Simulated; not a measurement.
## Optical response of a layer of SnSeO (model structure)

A sheet has no bulk dielectric constant, so the results for SnSeO (model structure) are given per area. The structure is a model built here, which may or may not match a known phase.

Program: an electronic-structure code. Level of theory: DFT, PBE, plane-wave PAW, default files, scalar-relativistic, independent-particle optical response without local fields. Results are calculated unless marked as measured.

### 1. Set-up

The cell holds 3 atoms: 1 Sn, 1 Se and 1 O. Cell: a = 3.398 Å, b = 3.398 Å, c = 29.285 Å, α = 90.0°, β = 90.0°, γ = 120.0°. All S replaced by O in a single layer of SnSeS. Vacuum lies along c. The height across the vacuum is the one that the program set for its solve, not the one typed.

### 2. Relaxation

The structure was built or cut out here, so it is relaxed before any spectrum is computed.

This step: DFT, PBE, plane-wave PAW, default files, scalar-relativistic, relaxation.

Contents of input.yaml:

```yaml
crystal:
  lattice:
    - [3.39761173, 0.0, 0.0]
    - [-1.69880587, 2.94241807, 0.0]
    - [0.0, 0.0, 19.0352208]
  atoms:
    - { symbol: Sn, position: [0.33333333, 0.66666667, 0.49653545] }
    - { symbol: Se, position: [0.0, 0.0, 0.57203853] }
    - { symbol: O, position: [0.66666667, 0.33333333, 0.42796147] }
  periodic: [true, true, false]
kpoints:
  mp_grid: { grid: [9, 9, 1] }
scf:
  occupations: { method: fermi_dirac, width: 0.05 }
hamiltonian:
  xc: pbe
  pseudopotentials: { kind: paw }
output:
  forces: true
  stress: true
relax:
  f_tol: 0.02
  max_steps: 50
  cell: {}
```

The run is started by

```bash
> dft run input.yaml --threads 4 --pin off --max-ram 8192MiB --backend cpu --events-out ev --progress --plain --runs-dir out
```

Numbers of over 12 decimals in the logs are rounded to 6 here.

The program printed:

```text
Warning: crystal.periodic: the lattice vector that does not repeat stood 0.000° off the slab's normal, 19.035 Å along it as the deck builds it. The run solves the slab on a vector along the normal, 29.285 Å long, with every atom where it was (on the deck's vector they left 16.29 Å outside them, and the widest stretch free of ions among them is 1.44 Å). A fractional position that the run reports is one of the run's ce [...]
crystal.periodic: the lattice vector that does not repeat stood 0.000° off the slab's normal, 19.035 Å along it as the deck builds it. The run solves the slab on a vector along the normal, 29.285 Å long, with every atom where it was (on the deck's vector they left 16.29 Å outside them, and the widest stretch free of ions among them is 1.44 Å). A fractional position that the run reports is one of the run's cell, which [...]
Engine: dft, x86_64-unknown-linux-gnu
Pseudopotentials: kind: paw
Pseudopotential: Sn, paw, valence charge 14, recommended cutoff 420 eV (normal), Sn.paw
Pseudopotential: Se, paw, valence charge 16, recommended cutoff 420 eV (normal), Se.paw
Pseudopotential: O, paw, valence charge 6, recommended cutoff 420 eV (normal), O.paw
Functional definition: PBE
  parameter kappa = 0.804
  parameter beta = 0.066725
  exchange = pbe_x(kappa = kappa, mu = beta*pi^2/3)
  correlation = pbe_c(beta = beta)
Crystal: 3 atoms, lattice volume = 292.769 Å³
Basis set: ecut = 420 eV, 5725 PW (Γ), exchange–correlation on 48×48×400 points (8 copies of the dense FFT grid, shifted against one another)
Bands: 22, of which v1, the nominal top of the filled ones, is band 18 counted from 1 (17 counted from 0)
Symmetry: 6 space group operations
Space group: P3m1 (ITA 156), of the structure as read, at distance tolerance 6.6e-5 Å
k-points: 12 of 81 (time reversal used)
Non-local potential: Sn, projectors of the file, l = 0: 2, l = 1: 2, l = 2: 2, l = 3: 2
Non-local potential: Se, projectors of the file, l = 0: 2, l = 1: 2, l = 2: 3, l = 3: 1
Non-local potential: O, projectors of the file, l = 0: 2, l = 1: 2, l = 2: 1
PAW form: soft (Blöchl's): semilocal exchange-correlation on the pseudo side does not see the compensation charge
PAW one-centre angular grid: Sn, 590 points (default); XC on 64 Gauss nodes
PAW one-centre angular grid: Se, 590 points (default); XC on 64 Gauss nodes
PAW one-centre angular grid: O, 110 points (default); XC on 64 Gauss nodes
Initial density: superposition of atomic densities (neutral atoms: chi_scale 0, normalization atom), corrected by the library's trained network
Initial wavefunctions: pseudopotential atomic-orbital guess
Functional: x = pbe(κ = 0.804, μ = 0.219515), c = pbe(β = 0.066725)
SCF iter   1: F=—  HF=-12058.917032 eV  |F-HF|=—  |Δ(HF+E_count)|=         —  Δρ=1.59e-3  dr2=1.24e-2  ethr=1.77e-3  ⟨swp⟩=13.8  Hψ=2191  notcnv=0
preconditioner: auto → none  [insulator: Δε(μ)=1.924 eV  Ē_g=16.825 eV  σ=0.050 eV  W_gap=1.00  n_scr=16 (ndim 8)  ℏωp=11.1 eV  f_vac=0.794  D(μ)=0.00/eV (n_scr^D=0)  ε∞_Penn≈1.4]
SCF iter   2: F=—  HF=-12058.927465 eV  |F-HF|=—  |Δ(HF+E_count)|=   1.04e-2  Δρ=3.08e-3  dr2=1.08e-1  ethr=3.44e-5  ⟨swp⟩=4.9  Hψ=894  notcnv=0
SCF iter   3: F=—  HF=-12058.916467 eV  |F-HF|=—  |Δ(HF+E_count)|=   1.10e-2  Δρ=9.06e-4  dr2=5.89e-3  ethr=3.44e-5  ⟨swp⟩=4.2  Hψ=565  notcnv=0
SCF iter   4: F=—  HF=-12058.916141 eV  |F-HF|=—  |Δ(HF+E_count)|=   3.26e-4  Δρ=3.81e-4  dr2=5.63e-4  ethr=1.64e-5  ⟨swp⟩=2.8  Hψ=458  notcnv=0
SCF iter   5: F=—  HF=-12058.916151 eV  |F-HF|=—  |Δ(HF+E_count)|=   9.60e-6  Δρ=9.29e-5  dr2=2.12e-5  ethr=1.56e-6  ⟨swp⟩=3.2  Hψ=472  notcnv=0
SCF iter   6: F=—  HF=-12058.916178 eV  |F-HF|=—  |Δ(HF+E_count)|=   2.69e-5  Δρ=3.43e-5  dr2=2.13e-6  ethr=5.89e-8  ⟨swp⟩=3.5  Hψ=605  notcnv=0
SCF iter   7: F=—  HF=-12058.916193 eV  |F-HF|=—  |Δ(HF+E_count)|=   1.55e-5  Δρ=8.38e-6  dr2=1.66e-7  ethr=5.91e-9  ⟨swp⟩=3.2  Hψ=574  notcnv=0
SCF iter   8: F=-12058.916193 eV  HF=-12058.916193 eV  |F-HF|=2.04e-8  |Δ(HF+E_count)|=   2.06e-7  Δρ=3.37e-6  dr2=3.09e-8  ethr=2.78e-10  ⟨swp⟩=7.4  Hψ=1269  notcnv=0
SCF 1 converged in 8 iterations: F = -12058.916193 eV  dr2 = 3.09e-8
  greatest PAW one-centre occupation: 1.000 electrons in one spin orbital (limit 2), on the Se atom at site 1 (counted from 0), in its partial waves of l = 2
relax step   1: F+E_penalty+E_count = -12058.91619340 eV  Δ(F+E_penalty+E_count) = +0.000e0 eV  max|allowed force component| = 7.162e0 eV/Å  Δτ_max = 0.0000 Å  P = +9.649 N/m  Ω = 292.769 Å³  fix = [c, alpha, beta]  reactions: c +0.000 N/m  (8 SCF iters, dr2 threshold 1.00e-7 eV, accepted)
Crystal: 3 atoms, lattice volume = 296.539 Å³
Basis set: ecut = 420 eV, 5773 PW (Γ), exchange–correlation on 48×48×400 points (8 copies of the dense FFT grid, shifted against one another)
Initial density: handed on by an earlier stage of this run
Initial wavefunctions: those handed on with the density
SCF iter   1: F=—  HF=-12060.284143 eV  |F-HF|=—  |Δ(HF+E_count)|=         —  Δρ=9.37e-3  dr2=1.46e0  ethr=3.10e-3  ⟨swp⟩=11.8  Hψ=1729  notcnv=0
preconditioner: auto → none  [insulator: Δε(μ)=0.378 eV  Ē_g=16.810 eV  σ=0.050 eV  W_gap=0.95  n_scr=16 (ndim 8)  ℏωp=11.0 eV  f_vac=0.789  D(μ)=0.03/eV (n_scr^D=0)  ε∞_Penn≈1.4]
SCF iter   2: F=—  HF=-12061.869275 eV  |F-HF|=—  |Δ(HF+E_count)|=    1.59e0  Δρ=3.30e-2  dr2=2.18e1  ethr=3.10e-3  ⟨swp⟩=6.4  Hψ=764  notcnv=0  recentre
preconditioner: auto → LDOS  [insulator: Δε(μ)=0.206 eV  Ē_g=17.198 eV  σ=0.050 eV  W_gap=0.73  n_scr=16 (ndim 8)  ℏωp=11.0 eV  f_vac=0.791  D(μ)=1.28/eV (n_scr^D=8)  ε∞_Penn≈1.4  β→1.0]
SCF iter   3: F=—  HF=-12060.122501 eV  |F-HF|=—  |Δ(HF+E_count)|=    1.75e0  Δρ=6.09e-3  dr2=5.23e-1  ethr=3.10e-3  ⟨swp⟩=4.9  Hψ=703  notcnv=0
SCF iter   4: F=—  HF=-12060.031771 eV  |F-HF|=—  |Δ(HF+E_count)|=   9.07e-2  Δρ=2.40e-3  dr2=3.40e-2  ethr=1.45e-3  ⟨swp⟩=3.1  Hψ=504  notcnv=0
SCF iter   5: F=—  HF=-12060.027181 eV  |F-HF|=—  |Δ(HF+E_count)|=   4.59e-3  Δρ=6.91e-4  dr2=1.81e-3  ethr=9.45e-5  ⟨swp⟩=4.0  Hψ=660  notcnv=0
SCF iter   6: F=—  HF=-12060.027470 eV  |F-HF|=—  |Δ(HF+E_count)|=   2.89e-4  Δρ=2.27e-4  dr2=2.62e-4  ethr=5.02e-6  ⟨swp⟩=2.9  Hψ=557  notcnv=0
SCF iter   7: F=—  HF=-12060.027512 eV  |F-HF|=—  |Δ(HF+E_count)|=   4.24e-5  Δρ=9.12e-5  dr2=3.17e-5  ethr=7.27e-7  ⟨swp⟩=3.5  Hψ=525  notcnv=0
SCF iter   8: F=—  HF=-12060.027514 eV  |F-HF|=—  |Δ(HF+E_count)|=   2.13e-6  Δρ=2.66e-5  dr2=2.26e-6  ethr=8.82e-8  ⟨swp⟩=2.9  Hψ=538  notcnv=0
SCF iter   9: F=-12060.027519 eV  HF=-12060.027519 eV  |F-HF|=3.66e-7  |Δ(HF+E_count)|=   4.34e-6  Δρ=7.34e-6  dr2=1.98e-7  ethr=8.33e-10  ⟨swp⟩=5.2  Hψ=1539  notcnv=0
SCF 2 converged in 9 iterations: F = -12060.027519 eV  dr2 = 1.98e-7
relax step   2: F+E_penalty+E_count = -12060.02751904 eV  Δ(F+E_penalty+E_count) = -1.111e0 eV  max|allowed force component| = 5.860e-1 eV/Å  Δτ_max = 0.1950 Å  P = +3.908 N/m  Ω = 296.539 Å³  energy of the carried Pulay correction = -1.273e-3 eV  fix = [c, alpha, beta]  reactions: c +0.000 N/m  (9 SCF iters, dr2 threshold 3.00e-7 eV, accepted)
Crystal: 3 atoms, lattice volume = 316.170 Å³
Basis set: ecut = 420 eV, 6115 PW (Γ), exchange–correlation on 48×48×400 points (8 copies of the dense FFT grid, shifted against one another)
iter 1 solved again at ethr=1.23e-4 eV; its pass at ethr=3.10e-3 eV (dr2=4.41e-2 eV) is discarded
SCF iter   1: F=—  HF=-12060.128261 eV  |F-HF|=—  |Δ(HF+E_count)|=         —  Δρ=4.53e-3  dr2=4.45e-2  ethr=1.23e-4  ⟨swp⟩=2.5  Hψ=2208  notcnv=0
preconditioner: auto → LDOS  [insulator: Δε(μ)=0.363 eV  Ē_g=16.827 eV  σ=0.050 eV  W_gap=0.61  n_scr=16 (ndim 8)  ℏωp=10.6 eV  f_vac=0.797  D(μ)=0.34/eV (n_scr^D=4)  ε∞_Penn≈1.4  β→1.0]
SCF iter   2: F=—  HF=-12060.124042 eV  |F-HF|=—  |Δ(HF+E_count)|=   4.22e-3  Δρ=1.88e-3  dr2=2.97e-2  ethr=1.23e-4  ⟨swp⟩=4.3  Hψ=753  notcnv=0
SCF iter   3: F=—  HF=-12060.116326 eV  |F-HF|=—  |Δ(HF+E_count)|=   7.72e-3  Δρ=1.42e-3  dr2=9.46e-3  ethr=8.25e-5  ⟨swp⟩=4.1  Hψ=575  notcnv=0
SCF iter   4: F=—  HF=-12060.114888 eV  |F-HF|=—  |Δ(HF+E_count)|=   1.44e-3  Δρ=3.59e-4  dr2=6.57e-4  ethr=2.63e-5  ⟨swp⟩=2.8  Hψ=443  notcnv=0
SCF iter   5: F=—  HF=-12060.114758 eV  |F-HF|=—  |Δ(HF+E_count)|=   1.31e-4  Δρ=9.56e-5  dr2=1.69e-5  ethr=1.82e-6  ⟨swp⟩=3.2  Hψ=501  notcnv=0
SCF iter   6: F=—  HF=-12060.114713 eV  |F-HF|=—  |Δ(HF+E_count)|=   4.47e-5  Δρ=3.38e-5  dr2=2.10e-6  ethr=4.70e-8  ⟨swp⟩=3.1  Hψ=479  notcnv=0
SCF iter   7: F=-12060.114714 eV  HF=-12060.114714 eV  |F-HF|=3.30e-7  |Δ(HF+E_count)|=   6.80e-7  Δρ=9.26e-6  dr2=1.15e-7  ethr=8.33e-10  ⟨swp⟩=7.8  Hψ=1305  notcnv=0
SCF 3 converged in 7 iterations: F = -12060.114714 eV  dr2 = 1.15e-7
relax step   3: F+E_penalty+E_count = -12060.11471400 eV  Δ(F+E_penalty+E_count) = -8.719e-2 eV  max|allowed force component| = 3.411e-1 eV/Å  Δτ_max = 0.0889 Å  P = +0.795 N/m  Ω = 316.170 Å³  energy of the carried Pulay correction = -7.647e-3 eV  fix = [c, alpha, beta]  reactions: c +0.000 N/m  (7 SCF iters, dr2 threshold 3.00e-7 eV, accepted)
[...]
relax step   4: F+E_penalty+E_count = -12060.11972932 eV  Δ(F+E_penalty+E_count) = -5.015e-3 eV  max|allowed force component| = 1.317e-1 eV/Å  Δτ_max = 0.0319 Å  P = -0.103 N/m  Ω = 317.478 Å³  energy of the carried Pulay correction = -8.057e-3 eV  fix = [c, alpha, beta]  reactions: c -0.000 N/m  (7 SCF iters, dr2 threshold 3.00e-7 eV, accepted)
[...]
relax step   5: F+E_penalty+E_count = -12060.12067310 eV  Δ(F+E_penalty+E_count) = -9.438e-4 eV  max|allowed force component| = 4.980e-3 eV/Å  Δτ_max = 0.0111 Å  P = +0.023 N/m  Ω = 317.846 Å³  energy of the carried Pulay correction = -8.172e-3 eV  fix = [c, alpha, beta]  reactions: c +0.000 N/m  (6 SCF iters, dr2 threshold 3.00e-7 eV, accepted)
[...]
relax step   6: F+E_penalty+E_count = -12060.13358190 eV  Δ(F+E_penalty+E_count) = -1.291e-2 eV  max|allowed force component| = 4.638e-3 eV/Å  Δτ_max = 0.0000 Å  P = +0.203 N/m  Ω = 317.846 Å³  fix = [c, alpha, beta]  reactions: c +0.000 N/m  stress off target by 2.03e-1 N/m on what of the cell is left free  SCF on the basis re-selected at this cell (its energy is not comparable with the rows above)  (9 SCF iters)
[...]
relax step   7: F+E_penalty+E_count = -12060.13345634 eV  Δ(F+E_penalty+E_count) = +1.256e-4 eV  max|allowed force component| = 1.421e-2 eV/Å  Δτ_max = 0.0032 Å  P = -0.002 N/m  Ω = 319.128 Å³  energy of the carried Pulay correction = -4.067e-4 eV  fix = [c, alpha, beta]  reactions: c -0.000 N/m  (6 SCF iters, dr2 threshold 6.32e-8 eV, accepted)
iter 1 solved again at ethr=1.62e-6 eV; its pass at ethr=3.10e-3 eV (dr2=5.83e-4 eV) is discarded
SCF iter   1: F=—  HF=-12060.131883 eV  |F-HF|=—  |Δ(HF+E_count)|=         —  Δρ=7.00e-5  dr2=3.80e-7  ethr=1.62e-6  ⟨swp⟩=5.2  Hψ=2845  notcnv=0
eigensolver tolerance schedule: the retry pair's looser diagonalisation over-reported the residual by 1533.05 of it (diagonalisation noise at 4.03 of the residual, at the tolerance the schedule requests for it); recorded, not acted on — ethr = c·dr2/N_el stays at c = 1.0e-1
preconditioner: auto → LDOS  [insulator: Δε(μ)=0.252 eV  Ē_g=16.727 eV  σ=0.050 eV  W_gap=0.57  n_scr=16 (ndim 8)  ℏωp=10.6 eV  f_vac=0.794  D(μ)=0.37/eV (n_scr^D=4)  ε∞_Penn≈1.4  β→1.0]
SCF iter   2: F=—  HF=-12060.133880 eV  |F-HF|=—  |Δ(HF+E_count)|=   2.00e-3  Δρ=7.92e-6  dr2=1.78e-7  ethr=1.06e-9  ⟨swp⟩=5.7  Hψ=886  notcnv=0
SCF iter   3: F=—  HF=-12060.133872 eV  |F-HF|=—  |Δ(HF+E_count)|=   7.68e-6  Δρ=1.06e-5  dr2=4.53e-7  ethr=4.93e-10  ⟨swp⟩=3.3  Hψ=460  notcnv=0  recentre
SCF iter   4: F=—  HF=-12060.133877 eV  |F-HF|=—  |Δ(HF+E_count)|=   4.21e-6  Δρ=1.27e-6  dr2=1.28e-8  ethr=4.93e-10  ⟨swp⟩=2.7  Hψ=382  notcnv=0
SCF iter   5: F=—  HF=-12060.133879 eV  |F-HF|=—  |Δ(HF+E_count)|=   2.76e-6  Δρ=3.74e-7  dr2=3.16e-10  ethr=3.56e-11  ⟨swp⟩=2.8  Hψ=361  notcnv=0
SCF iter   6: F=—  HF=-12060.133880 eV  |F-HF|=—  |Δ(HF+E_count)|=   4.64e-7  Δρ=1.39e-7  dr2=2.77e-11  ethr=1.00e-12  ⟨swp⟩=3.5  Hψ=517  notcnv=0
SCF iter   7: F=-12060.133880 eV  HF=-12060.133880 eV  |F-HF|=2.66e-8  |Δ(HF+E_count)|=   1.35e-7  Δρ=3.61e-8  dr2=3.59e-12  ethr=1.00e-12  ⟨swp⟩=9.7  Hψ=1580  notcnv=0
SCF 8 converged in 7 iterations: F = -12060.133880 eV  dr2 = 3.59e-12
relax step   8: F+E_penalty+E_count = -12060.13387998 eV  Δ(F+E_penalty+E_count) = -4.236e-4 eV  max|allowed force component| = 1.426e-2 eV/Å  Δτ_max = 0.0000 Å  P = +0.000 N/m  Ω = 319.128 Å³  fix = [c, alpha, beta]  reactions: c +0.000 N/m  stress off target by 1.43e-4 N/m on what of the cell is left free  SCF on the basis re-selected at this cell (its energy is not comparable with the rows above)  (7 SCF iters)
basis re-selected at this cell: Δ(F+E_penalty+E_count) = -4.236e-4 eV, ΔP = +0.002 N/m vs the last step (what re-selecting the basis moved, of the pressure what is left beyond the Pulay correction that the steps carried, after the strain that the cell walked since its last selection, with what the two solves' SCF thresholds leave and, on support functions, any second-order correction that the steps lacked; it is no m [...]
SCF converged after 7 iterations
Free energy (F): -12060.133880 eV
Harris-Foulkes:  -12060.133880 eV  (|F-HF|=2.66e-8)
Internal energy: -12060.130683 eV  (E = F + TS)
E sigma→0 (E₀):  -12060.132281 eV
Entropy (-TS):   -0.003197 eV (-1.066 meV/atom)
Fermi energy:    -5.381243 eV
--- Per-component energies (eV) ---
  E_band       = -990.656740
  E_kinetic    = 479.261074
  E_local      = -68287.517693  (includes V_loc(G=0)·N_el)
  E_nonlocal   = -578.646387
  E_hartree    = 33931.506718
  E_xc         = -558.211019
  E_vxc        = -285.827388  (∫ρ·V_xc dr)
  E_paw        = -6211.353607  (= ΣΔE_a)
  E_vpaw       = -180.941559  (= ΣTr[D̂ρ^β])
  E_aug_tail   = 0.001727  (compensation charges beyond the density's cutoff)
  E_ewald      = 29164.828504
  E_smearing   = -0.003197  (= −TS)
  E_closure    = -0.000000  (closes the sum)
  Σ components = -12060.133880   (vs F -12060.133880, Δ=0.00e0)
--- Forces (eV/Å), atoms counted from 1 ---
  atom   1  Sn     0.00000000     0.00000000    -0.01426362
  atom   2  Se     0.00000000    -0.00000000     0.00367709
  atom   3  O     -0.00000000     0.00000000     0.01058718
  max |Σ_I F_I| component: 6.57e-7 eV/Å
--- 2D stress c σ (N/m, compression-positive) ---
        0.000143       0.000000       0.000000
        0.000000       0.000143      -0.000000
        0.000000      -0.000000       0.000000
  P = ½ c Tr σ = 0.0001 N/m
--- Relaxed structure (6 steps of the walk, 6 accepted, 2 SCFs on fresh bases) ---
  F+E_penalty+E_count = -12060.13387998 eV   max|allowed force component| = 1.426e-2 eV/Å   (the final SCF, on the basis selected at the relaxed cell)
  cell:  # Å, volume = 319.1280 Å³
    - [3.547267, 3.013904882087606e-9, 0]
    - [-1.773634, 3.072024, 0]
    - [0, 0, 29.285077]
  atoms:
    - { symbol: Sn, position: [0.333333, 0.666667, 0.315439] }
    - { symbol: Se, position: [0, 0, 0.372970] }
    - { symbol: O, position: [0.666667, 0.333333, 0.284335] }
```

Wall time 15 s (4 threads of Intel Xeon Platinum 8488C (Sapphire Rapids), shared host); peak memory 0.65 GiB; 49 s of CPU time.

With the open boundary the program solves in a cell lengthened to 29.3 Å along the normal; volumes below are of that cell.

Step by step:

```tsv
step	energy less that of the first step (eV)	largest force component (eV/Å)	volume (Å³)
1	0.0000	7.1619	292.77
2	-1.1113	0.5860	296.54
3	-1.1985	0.3411	316.17
4	-1.2035	0.1317	317.48
5	-1.2045	0.0050	317.85
6*	-1.2174	0.0046	317.85
7	-1.2173	0.0142	319.13
8*	-1.2177	0.0143	319.13
```

Relaxation steps marked * repeat the geometry before them on a plane-wave basis chosen anew for their cell, so energy and pressure can jump there.

Forces are held to the 6 operations that the run works with; a distortion that breaks them can't arise in this run.

```tsv
cell as run	before	after	change
a (Å)	3.398	3.547	+4.4 %
b (Å)	3.398	3.547	+4.4 %
```

The atoms that moved most (Å, along periodic axes as changes of fractional coordinates times the final cell, across vacuum about the mean position):

```tsv
atom	dx	dy	dz	length
Sn1	0.000	0.000	-0.214	0.214
O3	0.000	0.000	0.180	0.180
Se2	0.000	0.000	0.034	0.034
```

The relaxed structure:

```xyz
3
Lattice="3.5473 0.0000 0.0000 -1.7736 3.0720 0.0000 0.0000 0.0000 29.2851" Properties=species:S:1:pos:R:3
Sn    0.0000    2.0480    9.2376
Se    0.0000    0.0000   10.9225
O     1.7736    1.0240    8.3268
```

The relaxation ends with a largest force component of 0.014 eV/Å.

(Continued in part 2 of 2.)

[Logs are printed without paths, hosts, clocks, repeated set-up lines and the standing remarks that a program may print on its own settings, such as how far it seeks lower states.]

[Hosts, paths, dates, database ids (printed as entryN), source tags and the programs' standing remarks are cut or masked in the printed files.]
